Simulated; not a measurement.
# From LDA to G0W0: MgSiN2 (Pna2_1), part 2 of 2

Wanted: the gap of MgSiN2 (Pna2_1) with a many-body correction, and the time that it takes.

LDA, then G0W0 on it, plane waves, PAW. Known limits of the many-body steps: finite bands, screening cutoff and k mesh; no spin-orbit coupling in G0W0.

So far. Step 2 (The LDA band structure): Over mesh and path the gap is 4.129 eV, from k = (0.000, 0.500, 0.500) to k = Γ. The least direct gap found is 4.568 eV, at k = Γ.

In doubt: masses and optical values from hybrid runs of this build are listed as unsure (in some of the runs), which bears on the screening that GW takes from such a start.

### 3. One-shot GW

G0W0 replaces the xc potential by a self-energy built once from the orbitals of the start. Levels are corrected in the window of bands that the input names, at points of the mesh.

This step: G0W0 on LDA, plane waves, PAW; PAW set soft_1.

input.yaml

```yaml
crystal:
  lattice:
    - [5.27078, 0.0, 0.0]
    - [0.0, 6.46916, 0.0]
    - [0.0, 0.0, 4.98401]
  atoms:
    - { symbol: Mg, position: [0.08448, 0.62255, 0.9866] }
    - { symbol: Mg, position: [0.91552, 0.37745, 0.4866] }
    - { symbol: Mg, position: [0.41552, 0.12255, 0.4866] }
    - { symbol: Mg, position: [0.58448, 0.87745, 0.9866] }
    - { symbol: Si, position: [0.0693, 0.1249, 0.0] }
    - { symbol: Si, position: [0.9307, 0.8751, 0.5] }
    - { symbol: Si, position: [0.4307, 0.6249, 0.5] }
    - { symbol: Si, position: [0.5693, 0.3751, 0.0] }
    - { symbol: "N", position: [0.04855, 0.09562, 0.3472] }
    - { symbol: "N", position: [0.95145, 0.90438, 0.8472] }
    - { symbol: "N", position: [0.45145, 0.59562, 0.8472] }
    - { symbol: "N", position: [0.54855, 0.40438, 0.3472] }
    - { symbol: "N", position: [0.10859, 0.65527, 0.4102] }
    - { symbol: "N", position: [0.89141, 0.34473, 0.9102] }
    - { symbol: "N", position: [0.39141, 0.15527, 0.9102] }
    - { symbol: "N", position: [0.60859, 0.84473, 0.4102] }
kpoints:
  mp_grid: { grid: [4, 2, 4] }
hamiltonian:
  xc: lda
  pseudopotentials: { kind: paw, paw: { folder: soft_1 }, xc_functional: pbe }
scf:
  occupations: { method: fixed }
gw:
  n_empty_bands: 931
  ecut_chi: 180.0
  qp_bands: [v4, c4]
  qp_kpoints: band_edges
  screening: { model: contour_deformation }
```

Started as:

```bash
dft run input.yaml --threads 3 --pin off --max-ram 92160MiB --backend cuda --events-out ev --progress --plain --runs-dir out --devices 1 --max-vram 13GiB
```

Numbers of over 12 decimals in the logs are rounded to 6 here.

What it wrote:

```text
GPUs: using 1 of 1 available (devices: 1).
[...]
GPU FFT provider: cuFFT
GPU libraries: cuBLAS 13.8.2, cuFFT 12.4.0, cuSOLVER 12.3.4
Crystal: 16 atoms, lattice volume = 169.942 Å³
Basis set: ecut = 420 eV, 3341 PW (Γ)
Bands: 64, of which v1, the nominal top of the filled ones, is band 48 counted from 1 (47 counted from 0)
Symmetry: 4 space group operations
[...]
k-points: 18 of 32 (time reversal used)
[...]
GPU buffer pool allocated for 58320 grid points (all kernels)
[...]
SCF iter   1: F=—  HF=-13061.453530 eV  |F-HF|=—  |Δ(HF+E_count)|=         —  Δρ=1.16e-1  dr2=2.56e1  ethr=3.10e-3  ⟨swp⟩=5.0  Hψ=4239  notcnv=0  defer=239
[...]
SCF iter   9: F=-13053.386441 eV  HF=-13053.386441 eV  |F-HF|=1.37e-9  |Δ(HF+E_count)|=   6.61e-9  Δρ=2.52e-6  dr2=1.09e-8  ethr=1.04e-10  ⟨swp⟩=14.4  Hψ=5289  notcnv=0
SCF 1 converged in 9 iterations: F = -13053.386441 eV  dr2 = 1.09e-8
[...]
NSCF: frozen V_eff on 18 k-points
the band table was solved once the SCF had ended and its energy, with any forces and stress, was formed, with the checks that follow a solve (4616 applications of the Hamiltonian). They found nothing against the state; the energy, forces and stress were not computed again (output.eigenvalues in the input reference)
[...]
G₀W₀ screening: q 1/18
[... further progress lines ...]
SCF converged after 9 iterations
Free energy (F): -13053.386441 eV
[...]
Internal energy: -13053.386441 eV  (E = F + TS)
E sigma→0 (E₀):  -13053.386441 eV
Fermi energy:    7.632073 eV
[...]
--- Band table (eV; the first three rows and the last of 18) ---
  k-point 0: bands = [... 44 lower, 6.9966, 7.0464, 7.1405, 7.1929, 11.7602, 12.9347, 13.0918, 13.4924, ... 12 higher]
  k-point 1: bands = [... 44 lower, 6.8006, 6.8788, 6.9572, 7.3726, 12.4943, 12.5185, 13.0579, 13.9928, ... 12 higher]
  k-point 2: bands = [... 44 lower, 6.9519, 6.9519, 7.1929, 7.1929, 12.8536, 12.8536, 13.4776, 13.4776, ... 12 higher]
  k-point 17: bands = [... 44 lower, 7.1985, 7.1985, 7.2453, 7.2453, 12.9404, 12.9404, 13.7559, 13.7559, ... 12 higher]
--- G₀W₀: contour deformation, 6 samples at zero and on the imaginary axis and 1 off it, 32 q-points, 931 empty bands' worth ---
  eigenvalues of the whole cell's RPA ε∞ on this k-mesh (on a slab, of 1 + 4πα/V) = 4.1936, 4.2029, 4.2511; static W/v taken at q = 0 is 0.237338
  bands read: the sum over 979 bands ends inside a degenerate multiplet in 12 slots, whose members it reads at an even weight; the widest, k=14: bands 977 to 980 (counted from 1) at 3/4 each
  gw.qp_kpoints: band_edges: 18 of 18 stored k-points solved, in 1 pass; an edge of the gap read off the rows below is read off those points alone
    ik  band        ε_KS         Σx   Σc(E_QP)       V_xc       Z   E_QP_lin       E_QP  E_QP is
     0    45      6.9966   -21.6281     2.9121   -17.8346  0.7795     6.1079     6.1153  root
     0    46      7.0464   -21.4726     3.0648   -17.4890  0.7757     6.1189     6.1277  root
     0    47      7.1405   -21.7227     2.9252   -17.9232  0.7796     6.2588     6.2661  root
     0    48      7.1929   -21.1496     2.9895   -17.2507  0.7766     6.2749     6.2835  root
     0    49     11.7602    -9.4990    -4.0909   -14.3718  0.8151    12.5464    12.5421  root
     0    50     12.9347    -6.6300    -4.2660   -11.7584  0.8216    13.8029    13.7971  root
     0    51     13.0918    -6.0008    -4.3905   -11.2668  0.8248    13.9735    13.9673  root
     0    52     13.4924    -5.8372    -4.4377   -11.1530  0.8243    14.3770    14.3706  root
     1    45      6.8006   -21.2508     3.0658   -17.2535  0.7761     5.8601     5.8692  root
     1    46      6.8788   -21.2511     3.0644   -17.2575  0.7751     5.9403     5.9495  root
     1    47      6.9572   -21.5079     2.9519   -17.6613  0.7789     6.0547     6.0626  root
     1    48      7.3726   -21.1110     2.9468   -17.2717  0.7766     6.4721     6.4802  root
     1    49     12.4943    -6.4408    -4.2444   -11.5274  0.8270    13.3419    13.3366  root
     1    50     12.5185    -9.4323    -4.1775   -14.4471  0.8117    13.3610    13.3558  root
     1    51     13.0579    -6.5331    -4.3072   -11.7214  0.8222    13.9453    13.9391  root
     1    52     13.9928    -6.5209    -4.5277   -11.9691  0.8161    14.9209    14.9133  root
     2    45      6.9519   -21.4118     2.9981   -17.5035  0.7771     6.0332     6.0416  root
     2    46      6.9519   -21.4118     2.9981   -17.5035  0.7771     6.0332     6.0416  root
     2    47      7.1929   -20.7615     2.9190   -16.9416  0.7770     6.2836     6.2920  root
     2    48      7.1929   -20.7615     2.9190   -16.9416  0.7770     6.2836     6.2920  root
     2    49     12.8536    -6.8657    -4.2487   -11.9804  0.8220    13.7255    13.7196  root
     2    50     12.8536    -6.8657    -4.2487   -11.9804  0.8220    13.7255    13.7196  root
     2    51     13.4776    -8.2222    -4.4832   -13.6356  0.8146    14.4151    14.4078  root
     2    52     13.4776    -8.2222    -4.4832   -13.6356  0.8146    14.4151    14.4078  root
     3    45      6.8216   -20.9721     3.0718   -16.9612  0.7750     5.8729     5.8825  root
     3    46      6.8216   -20.9721     3.0718   -16.9612  0.7750     5.8729     5.8825  root
     3    47      6.8671   -21.3619     3.0017   -17.4504  0.7773     5.9489     5.9574  root
     3    48      6.8671   -21.3619     3.0017   -17.4504  0.7773     5.9489     5.9574  root
     3    49     12.6577    -5.4732    -4.2846   -10.5728  0.8300    13.4778    13.4727  root
     3    50     12.6577    -5.4732    -4.2846   -10.5728  0.8300    13.4778    13.4727  root
     3    51     13.3864    -9.4206    -4.3428   -14.6775  0.8058    14.3075    14.3005  root
     3    52     13.3864    -9.4206    -4.3428   -14.6775  0.8058    14.3075    14.3005  root
     4    45      6.7479   -21.2060     3.0218   -17.2643  0.7766     5.8191     5.8279  root
     4    46      6.7479   -21.2060     3.0218   -17.2643  0.7766     5.8191     5.8279  root
     4    47      7.2580   -21.1173     2.9648   -17.2538  0.7765     6.3510     6.3593  root
     4    48      7.2580   -21.1173     2.9648   -17.2538  0.7765     6.3510     6.3593  root
     4    49     13.1525    -6.2477    -4.3349   -11.4451  0.8227    14.0210    14.0149  root
     4    50     13.1525    -6.2477    -4.3349   -11.4451  0.8227    14.0210    14.0149  root
     4    51     13.4828    -8.5397    -4.4275   -13.8837  0.8104    14.4065    14.3994  root
     4    52     13.4828    -8.5397    -4.4275   -13.8837  0.8104    14.4065    14.3994  root
[...]
16    49     13.0578    -6.6654    -4.3528   -11.8865  0.8226    13.9322    13.9261  root
    16    50     13.3618    -7.0411    -4.4661   -12.4475  0.8193    14.3095    14.3022  root
    16    51     13.3821    -6.7298    -4.3736   -11.9702  0.8213    14.2550    14.2488  root
    16    52     14.1275    -6.7569    -4.6035   -12.3149  0.8154    15.0903    15.0820  root
    17    45      7.1985   -21.3188     2.9869   -17.4277  0.7773     6.2860     6.2943  root
    17    46      7.1985   -21.3188     2.9869   -17.4277  0.7773     6.2860     6.2943  root
    17    47      7.2453   -20.9891     2.9433   -17.1479  0.7768     6.3392     6.3474  root
    17    48      7.2453   -20.9891     2.9433   -17.1479  0.7768     6.3392     6.3474  root
    17    49     12.9404    -6.6976    -4.3243   -11.9019  0.8237    13.8265    13.8204  root
    17    50     12.9404    -6.6976    -4.3243   -11.9019  0.8237    13.8265    13.8204  root
    17    51     13.7559    -7.0447    -4.4187   -12.3605  0.8159    14.6600    14.6530  root
    17    52     13.7559    -7.0447    -4.4187   -12.3605  0.8159    14.6600    14.6530  root
```

Elapsed: 78 s, on 1 × NVIDIA H100 80GB HBM3 (shared by 6 runs) with 3 threads of AMD EPYC 7R13 (Zen 3), shared host; peak memory 4.2 GiB; 2 min of CPU time.

Numbers from this step:

| Item | Value |
| --- | --- |
| bands summed | 979 |
| RPA ε∞ on this mesh (eigenvalues) | 4.194, 4.203, 4.251 |
| plane waves in the screening matrix | 931 |
| q-points in the mesh | 32 |
| G0W0 gap over the corrected points | 5.775 eV |
| k of the valence top | 0, -0.5, -0.5 |
| k of the conduction bottom | 0, 0, 0 |
| starting gap on the mesh | 4.128 eV |
| Z at the valence top | 0.7770 |
| Z at the conduction bottom | 0.8151 |
| least direct G0W0 gap over the corrected points | 6.259 eV |

Over all 18 irreducible mesh points the G0W0 gap is 5.775 eV, from k = (0.000, -0.500, -0.500) to k = Γ. The LDA gap of this run on the mesh is 4.128 eV. The two states that bound the G0W0 gap lie that far apart at the start, so the correction of the gap is 5.775 − 4.128 = +1.647 eV. The start of this run differs from the step before in mesh (4×4×6 and 4×2×4).

Labels follow the order of the start: v1 is the top filled band, c1 the lowest empty one; levels that stay degenerate share a row, the window can cut a multiplet, doubted levels are not marked in this list, bands outside the window were not corrected, and the list may be a part of the corrected levels. The levels before and after the correction (eV, zero at the valence-band top of each column):

|  | conduction bottom | valence top |
| --- | --- | --- |
| Kohn-Sham | 4.13 | 0.00 |
| G0W0 | 5.77 | 0.00 |

|  | level | occupation | energy (eV) |
| --- | --- | --- | --- |
| Kohn-Sham | Γ v3 | 2 | -0.586 |
| Kohn-Sham | Γ v2 | 2 | -0.492 |
| Kohn-Sham | Γ v1 | 2 | -0.439 |
| Kohn-Sham | Γ c1 | 0 | 4.128 |
| Kohn-Sham | Γ c2 | 0 | 5.303 |
| Kohn-Sham | Γ c3 | 0 | 5.460 |
| Kohn-Sham | (0 -0.5 -0.5) v3 | 2 | -0.774 |
| Kohn-Sham | (0 -0.5 -0.5) v2-v1 | 2 | 0.000 |
| Kohn-Sham | (0 -0.5 -0.5) c1-c2 | 0 | 5.850 |
| Kohn-Sham | (0 -0.5 -0.5) c3 | 0 | 6.391 |
| G0W0 | Γ v3 | 2 | -0.640 |
| G0W0 | Γ v2 | 2 | -0.501 |
| G0W0 | Γ v1 | 2 | -0.484 |
| G0W0 | Γ c1 | 0 | 5.775 |
| G0W0 | Γ c2 | 0 | 7.030 |
| G0W0 | Γ c3 | 0 | 7.200 |
| G0W0 | (0 -0.5 -0.5) v3 | 2 | -0.828 |
| G0W0 | (0 -0.5 -0.5) v2-v1 | 2 | 0.000 |
| G0W0 | (0 -0.5 -0.5) c1-c2 | 0 | 7.601 |
| G0W0 | (0 -0.5 -0.5) c3 | 0 | 8.230 |

The parts of the quasiparticle energy for the two states that bound the G0W0 gap, in eV on the run's own scale (QP = start + Σx + Σc − Vxc, with Σc at the quasiparticle energy):

| edge | k | band | start | Σx | Σc | Vxc | Z | QP |
| --- | --- | --- | --- | --- | --- | --- | --- | --- |
| valence top | (0.000, -0.500, -0.500) | 47 | 7.632 | −21.419 | 2.906 | −17.648 | 0.777 | 6.767 |
| conduction bottom | Γ | 49 | 11.760 | −9.499 | −4.091 | −14.372 | 0.815 | 12.542 |

### 4. Side by side

Each gap is the least one over the points named; times are wall times on shared hosts, not benchmarks. A G0W0 time includes the run's own self-consistent start. Rows marked * are further runs, not shown as steps, whose inputs differ from the G0W0 step on the same start in the columns given; solver thresholds can differ too. Symmetry makes (0.000, 0.500, 0.500) and (0.000, -0.500, -0.500) one point.

| level | mesh | files, cutoff | bands summed, screening | points | gap (eV) | valence top | conduction bottom | least direct gap (eV) | time |
| --- | --- | --- | --- | --- | --- | --- | --- | --- | --- |
| LDA | 4×4×6 | soft_1 PAW, 420 eV | - | mesh and path | 4.129 | (0.000, 0.500, 0.500) | Γ | 4.568 | 18 s |
| G0W0@LDA* | 4×2×4 | soft_1 PAW, 420 eV | 201, 54 eV | all 18 irreducible mesh points | 5.385 | (0.000, -0.500, -0.500) | Γ | 5.844 | 21 s |
| G0W0@LDA* | 4×2×4 | soft_1 PAW, 420 eV | 481, 108 eV | all 18 irreducible mesh points | 5.665 | (0.000, -0.500, -0.500) | Γ | 6.150 | 30 s |
| G0W0@LDA | 4×2×4 | soft_1 PAW, 420 eV | 979, 180 eV | all 18 irreducible mesh points | 5.775 | (0.000, -0.500, -0.500) | Γ | 6.259 | 78 s |
| G0W0@LDA* | 2×2×2 | soft_1 PAW, 420 eV | 481, 108 eV | all 8 irreducible mesh points | 5.672 | (0.000, -0.500, -0.500) | Γ | 6.164 | 20 s |
| G0W0@LDA* | 4×2×4 | soft_1 PAW, 420 eV | 979, 180 eV, plasmon pole | all 18 irreducible mesh points | 5.736 | (0.000, -0.500, -0.500) | Γ | 6.227 | 3.2 min |

### 5. Results

| Item | Value |
| --- | --- |
| LDA gap over mesh and path | 4.129 eV, from k = (0.000, 0.500, 0.500) to k = Γ |
| G0W0@LDA gap over all 18 irreducible mesh points | 5.775 eV, from k = (0.000, -0.500, -0.500) to k = Γ |
| estimated limit in bands and cutoff, on this mesh | 5.881 eV |
| GW settings | 4×2×4 mesh, 931 empty bands, screening to 180 eV, PAW set soft_1 files |
| known limits | finite bands, screening cutoff and k mesh; no spin-orbit coupling in G0W0 |

What this shows: Over all 18 irreducible mesh points the G0W0 gap is 5.775 eV, from k = (0.000, -0.500, -0.500) to k = Γ. The LDA gap of this run on the mesh is 4.128 eV. The two states that bound the G0W0 gap lie that far apart at the start, so the correction of the gap is 5.775 − 4.128 = +1.647 eV. The valence state moves by 6.767 − 7.632 = −0.865 eV and the conduction state by 12.542 − 11.760 = +0.782 eV, on the run's own scale; with 201 bands the edge states move by −0.136 and +1.120 eV, so the split between the edges depends on the bands and cutoff. Both edges that LDA shows over mesh and path lie at k points where levels were corrected. Levels at other points were not corrected, so a lower G0W0 gap elsewhere in the zone is not ruled out. From 201 bands and 54 eV to 979 bands and 180 eV the gap moves by 5.775 − 5.385 = +0.390 eV (rung by rung 5.385, 5.665, 5.775 eV); bands and screening cutoff rise together, so their parts are not told apart. A line in one over the bands through the two highest rungs gives 5.775 + (5.775 − 5.665) × 481 / (979 − 481) = 5.881 eV, and through the pair below 5.665 + (5.665 − 5.385) × 201 / (481 − 201) = 5.866 eV. The two agree within 0.03 eV and the same two states bound the gap in each rung, so 5.881 eV is taken as an estimate of the limit on this mesh. With the 2×2×2 mesh in place of the 4×2×4 mesh and all else as in the G0W0@LDA row with 481 bands, the gap differs by 5.672 − 5.665 = +0.007 eV, and that of the start by 4.127 − 4.128 = −0.001 eV. With the plasmon pole model in place of the contour deformation model and all else as in the G0W0@LDA row with 979 bands, the gap differs by 5.736 − 5.775 = −0.039 eV. G0W0 on other starts in this series, not shown as steps and not all at these settings: 6.429 eV on HSE06 (4×2×4, soft_1 PAW, 979 bands, 180 eV) and 6.638 eV on PBE0 (4×2×4, soft_1 PAW, 979 bands, 180 eV). The G0W0 runs are scalar-relativistic. G0W0@LDA runs of this series with other atomic data on the same mesh, not shown as steps, give 5.836 eV (hard PAW, 870 eV, 1429 bands, screening to 234 eV); where bands and cutoffs differ too, the part of the files is not isolated.

[Paths, hosts, dates, memory and timing lines, banners, echoed tables and standing remarks are left out of the program output.]

[Logs are printed without paths, hosts, clocks, repeated set-up lines and the standing remarks that a program may print on its own settings, such as how far it seeks lower states.]

[Runs of the session that timed out or met a known fault of the program may be left out.]

[Cells called generated may have been cut or substituted from an entry of the Crystallography Open Database or the Materials Project.]

[Hosts, paths, dates, database ids (printed as entryN), source tags and the programs' standing remarks are cut or masked in the printed files.]

[Where an RPA ε∞ is given, it is that of the G0W0 mesh and is not shown converged in it. Names of k-points follow the symmetry that the program found, which can be lower than the space group named. Band edges on a path are those of the sampled points; other points can move an edge, and change direct to indirect where valleys lie close.]

[Hybrid gaps are those of their k-mesh and are not shown converged in it.]
